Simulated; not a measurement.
## Magnetic state of Fe3Ge from several starts

A self-consistent run ends on one state, which hangs on the start. Several orders of Fe3Ge are therefore started and their energies compared.

Method: PBEsol; plane-wave spin-polarised DFT, collinear, PAW, self-consistent single point; PAW set soft_1.

Report form: the programs' logs are mostly left out.

### 1. The starting structure

The structure is cubic, space group Pm-3m (No. 221). Conventional cell: a = 3.661 Å, b = 3.661 Å, c = 3.661 Å, α = 90.00°, β = 90.00°, γ = 90.00°. Nearest to Fe lie 4 Ge at 2.59 Å and 8 Fe at 2.59 Å. Ge has 12 Fe at 2.59 Å nearest. Farther neighbours are not listed.

As a file:

```cif
data_structure
_symmetry_space_group_name_H-M 'Pm-3m'
_symmetry_Int_Tables_number 221
_cell_length_a 3.6605
_cell_length_b 3.6605
_cell_length_c 3.6605
_cell_angle_alpha 90.000
_cell_angle_beta 90.000
_cell_angle_gamma 90.000
_cell_volume 49.05
loop_
_atom_site_label
_atom_site_type_symbol
_atom_site_symmetry_multiplicity
_atom_site_Wyckoff_symbol
_atom_site_fract_x
_atom_site_fract_y
_atom_site_fract_z
_atom_site_occupancy
Fe1 Fe 3 c 0.00000 0.50000 0.50000 1
Ge1 Ge 1 a 0.00000 0.00000 0.00000 1
```

### 2. Start 1: ferro +++

The first start has every moment pointing the same way.

File input.yaml:

```yaml
crystal:
  lattice:
    - [3.66050052, 0.0, 0.0]
    - [0.0, 3.66050052, 0.0]
    - [0.0, 0.0, 3.66050052]
  atoms:
    - { symbol: Fe, position: [0.0, 0.5, 0.5], spin: 2.8 }
    - { symbol: Fe, position: [0.5, 0.5, 0.0], spin: 2.8 }
    - { symbol: Fe, position: [0.5, 0.0, 0.5], spin: 2.8 }
    - { symbol: Ge, position: [0.0, 0.0, 0.0] }
magnetization:
  spin_polarized: true
kpoints:
  mp_grid: { grid: [12, 12, 12] }
hamiltonian:
  xc: pbesol
  pseudopotentials: { kind: paw, paw: { folder: soft_1 }, xc_functional: pbe }
scf:
  occupations: { method: fermi_dirac, width: 0.1 }
  lower_state_search: "off"
checkpoint:
  write: ground.run
  compress: false
  write_wavefunctions: false
  write_every: 100000
```

On the command line:

```sh
dft run input.yaml --threads 4 --pin off --max-ram 8192MiB --backend cpu --events-out ev --progress --plain --runs-dir out
```

It took 5.2 s on 4 threads of Intel Xeon Platinum 8488C (Sapphire Rapids), shared host; peak memory 0.56 GiB.

Site moment by atom:

| atom | site moment (μB) |
| --- | --- |
| Fe1 | 2.22 |
| Fe2 | 2.22 |
| Fe3 | 2.22 |
| Ge4 | -0.11 |

The run ends ferromagnetic, with moments up to 2.22 μB.

### 3. Run 2 (ferri ++−)

Opposed moments come next; the k mesh has the same density, so that energies compare.

Changes to input.yaml since step 2:

```diff
@@ -8,3 +8,3 @@
     - { symbol: Fe, position: [0.5, 0.5, 0.0], spin: 2.8 }
-    - { symbol: Fe, position: [0.5, 0.0, 0.5], spin: 2.8 }
+    - { symbol: Fe, position: [0.5, 0.0, 0.5], spin: -2.8 }
     - { symbol: Ge, position: [0.0, 0.0, 0.0] }
```

Wall time 20 s (4 threads); peak memory 0.84 GiB; 75 s of CPU time.

Site moment by atom:

| atom | site moment (μB) |
| --- | --- |
| Fe1 | 2.06 |
| Fe2 | 2.06 |
| Fe3 | -1.87 |
| Ge4 | -0.02 |

The run ends ferrimagnetic, with moments up to 2.06 μB, 141 meV an atom above the first run in free energy.

### 4. Order 3, typed as antiferro q=(0,1/2,1/2) +−+−+−

Wavevectors q are in fractions of the reciprocal vectors of the first cell as typed.

The cell is doubled to 8 atoms to hold this order.

input.yaml, the sections that differ from step 3:

```yaml
crystal:
  lattice:
    - [3.66050052, 0.0, 0.0]
    - [0.0, 7.32100104, 0.0]
    - [0.0, 3.66050052, 3.66050052]
  atoms:
    - { symbol: Fe, position: [0.0, 0.0, 0.5], spin: 2.8 }
    - { symbol: Fe, position: [0.0, 0.5, 0.5], spin: -2.8 }
    - { symbol: Fe, position: [0.5, 0.25, 0.0], spin: 2.8 }
    - { symbol: Fe, position: [0.5, 0.75, 0.0], spin: -2.8 }
    - { symbol: Fe, position: [0.5, 0.75, 0.5], spin: 2.8 }
    - { symbol: Fe, position: [0.5, 0.25, 0.5], spin: -2.8 }
    - { symbol: Ge, position: [0.0, 0.0, 0.0] }
    - { symbol: Ge, position: [0.0, 0.5, 0.0] }
kpoints:
  mp_grid: { grid: [12, 6, 12] }
# magnetization, hamiltonian, scf, checkpoint: as in step 3
```

Wall time 47 s (4 threads); peak memory 1.7 GiB.

Site moment by atom:

| atom | site moment (μB) |
| --- | --- |
| Fe1 | 2.12 |
| Fe2 | -2.12 |
| Fe3 | 2.01 |
| Fe4 | -2.01 |
| Fe5 | 2.01 |
| Fe6 | -2.01 |
| Ge7 | 0.00 |
| Ge8 | 0.00 |

The run ends antiferromagnetic, with moments up to 2.12 μB, 96.2 meV an atom above the first run in free energy.

### 5. Order 4, typed as antiferro q=(0,0,1/2) +−+−+−

A self-consistent run from these starting moments shows which magnetic state they lead to.

The cell is doubled to 8 atoms to hold this order.

This run holds the same structure in another cell (b 7.321 → 3.661 Å, c 5.177 → 7.321 Å, α 45.0 → 90.0°).

input.yaml, the sections that differ from step 4:

```yaml
crystal:
  lattice:
    - [3.66050052, 0.0, 0.0]
    - [0.0, 3.66050052, 0.0]
    - [0.0, 0.0, 7.32100104]
  atoms:
    - { symbol: Fe, position: [0.0, 0.5, 0.25], spin: 2.8 }
    - { symbol: Fe, position: [0.0, 0.5, 0.75], spin: -2.8 }
    - { symbol: Fe, position: [0.5, 0.5, 0.0], spin: 2.8 }
    - { symbol: Fe, position: [0.5, 0.5, 0.5], spin: -2.8 }
    - { symbol: Fe, position: [0.5, 0.0, 0.25], spin: 2.8 }
    - { symbol: Fe, position: [0.5, 0.0, 0.75], spin: -2.8 }
    - { symbol: Ge, position: [0.0, 0.0, 0.0] }
    - { symbol: Ge, position: [0.0, 0.0, 0.5] }
kpoints:
  mp_grid: { grid: [12, 12, 6] }
# magnetization, hamiltonian, scf, checkpoint: as in step 4
```

It took 30 s on 4 threads; peak memory 1.3 GiB.

The run ends antiferromagnetic, with moments up to 2.20 μB, 70.4 meV an atom above the first run in free energy.

### 6. Order 5, typed as antiferro q=(0,0,1/2) +−+−−+

This order needs a doubled cell of 8 atoms.

Changes to input.yaml since step 5:

```diff
@@ -10,4 +10,4 @@
     - { symbol: Fe, position: [0.5, 0.5, 0.5], spin: -2.8 }
-    - { symbol: Fe, position: [0.5, 0.0, 0.25], spin: 2.8 }
-    - { symbol: Fe, position: [0.5, 0.0, 0.75], spin: -2.8 }
+    - { symbol: Fe, position: [0.5, 0.0, 0.25], spin: -2.8 }
+    - { symbol: Fe, position: [0.5, 0.0, 0.75], spin: 2.8 }
     - { symbol: Ge, position: [0.0, 0.0, 0.0] }
```

Elapsed: 36 s, on 4 threads; peak memory 1.3 GiB.

The run ends antiferromagnetic, with moments up to 2.03 μB, 130 meV an atom above the first run in free energy.

### 7. Energies of the orders

Lowest of the starts tried; no proof of the ground state. Ranking, by row:

| typed order | final state | order kept | energy over the lowest (meV an atom) | energy (meV a magnetic atom) | largest moment (μB) | net moment (μB a cell) | atoms |
| --- | --- | --- | --- | --- | --- | --- | --- |
| ferro +++ | ferromagnetic | yes | 0 | 0 | 2.215 | 6.469 | 4 |
| antiferro q=(0,0,1/2) +-+-+- | antiferromagnetic | yes | 70.43 | 93.91 | 2.2 | 0 | 8 |
| antiferro q=(0,1/2,1/2) +-+-+- | antiferromagnetic | yes | 96.23 | 128.3 | 2.122 | 0 | 8 |
| antiferro q=(0,0,1/2) +-+--+ | antiferromagnetic | yes | 130.4 | 173.9 | 2.031 | 0 | 8 |
| ferri ++- | ferrimagnetic | yes | 140.7 | 187.7 | 2.057 | 2.208 | 4 |

### 8. Against a Heisenberg model

Couplings from a run on the lowest state (constrained moments), for some of the shells:

| pair | distance (Å) | mean J (meV) | range within the shell (meV) |
| --- | --- | --- | --- |
| Fe–Fe | 2.59 | 22.2 | 0 |
| Fe–Fe | 3.66 | -0.760 | 5.1 |
| Fe–Fe | 4.48 | -0.804 | 0 |
| Fe–Fe | 5.18 | -1.32 | 6.2 |
| Fe–Fe | 5.79 | 0.859 | 0 |
| Fe–Fe | 6.34 | 0.240 | 0 |
| Fe–Fe | 6.85 | -0.361 | 0 |
| Fe–Fe | 7.32 | -0.662 | 0.38 |

With E = −Σ J e·e over ordered pairs, summed pair by pair out to 7.77 Å, the orders cost (meV a magnetic atom):

| typed order | self-consistent | from the couplings |
| --- | --- | --- |
| ferro +++ | 0.0 | 0.0 |
| antiferro q=(0,0,1/2) +-+-+- | 93.9 | 78.3 |
| antiferro q=(0,1/2,1/2) +-+-+- | 128.3 | 145.1 |
| antiferro q=(0,0,1/2) +-+--+ | 173.9 | 225.7 |
| ferri ++- | 187.7 | 229.8 |

### 9. Summary of results

```yaml
lowest_state_found: ferromagnetic (typed ferro +++)
largest_site_moment_in_that_state: 2.22 μB
net_moment_a_cell_in_that_state: 6.47 μB
next_state: antiferromagnetic, 93.9 meV a magnetic atom higher
```

Of the runs that finished, the ferromagnetic state from the start «ferro +++» lies lowest, with moments up to 2.22 μB, 94 meV a magnetic atom below the next, an antiferromagnetic state. The couplings rank the orders as the self-consistent runs do; the largest miss is 51.9 meV, on an order at 174 meV.

Caveats: Only free energies at a smearing of 0.1 eV are compared; with states at the Fermi level the differences shift at zero width. Only the starts of this study were tried, which is no proof of the ground state: further patterns and wavevectors are not in the ranking. The cell is a computed entry of a database, at its computed volume; whether it is the phase that this substance takes at low temperature was not checked, so the results belong to this structure alone. The program's own search for lower states was off in the run that this rests on.

[Logs and program files are shortened in this print: banners, set-up blocks, solver, clock and traceback lines can be left out without a mark of their own.]

[Logs are printed without paths, hosts, clocks, repeated set-up lines and the standing remarks that a program may print on its own settings, such as how far it seeks lower states.]

[Hosts, paths, dates, database ids (printed as entryN), source tags and the programs' standing remarks are cut or masked in the printed files.]

[Where a cell is said to come from a database of computed structures, the database is the Materials Project.]
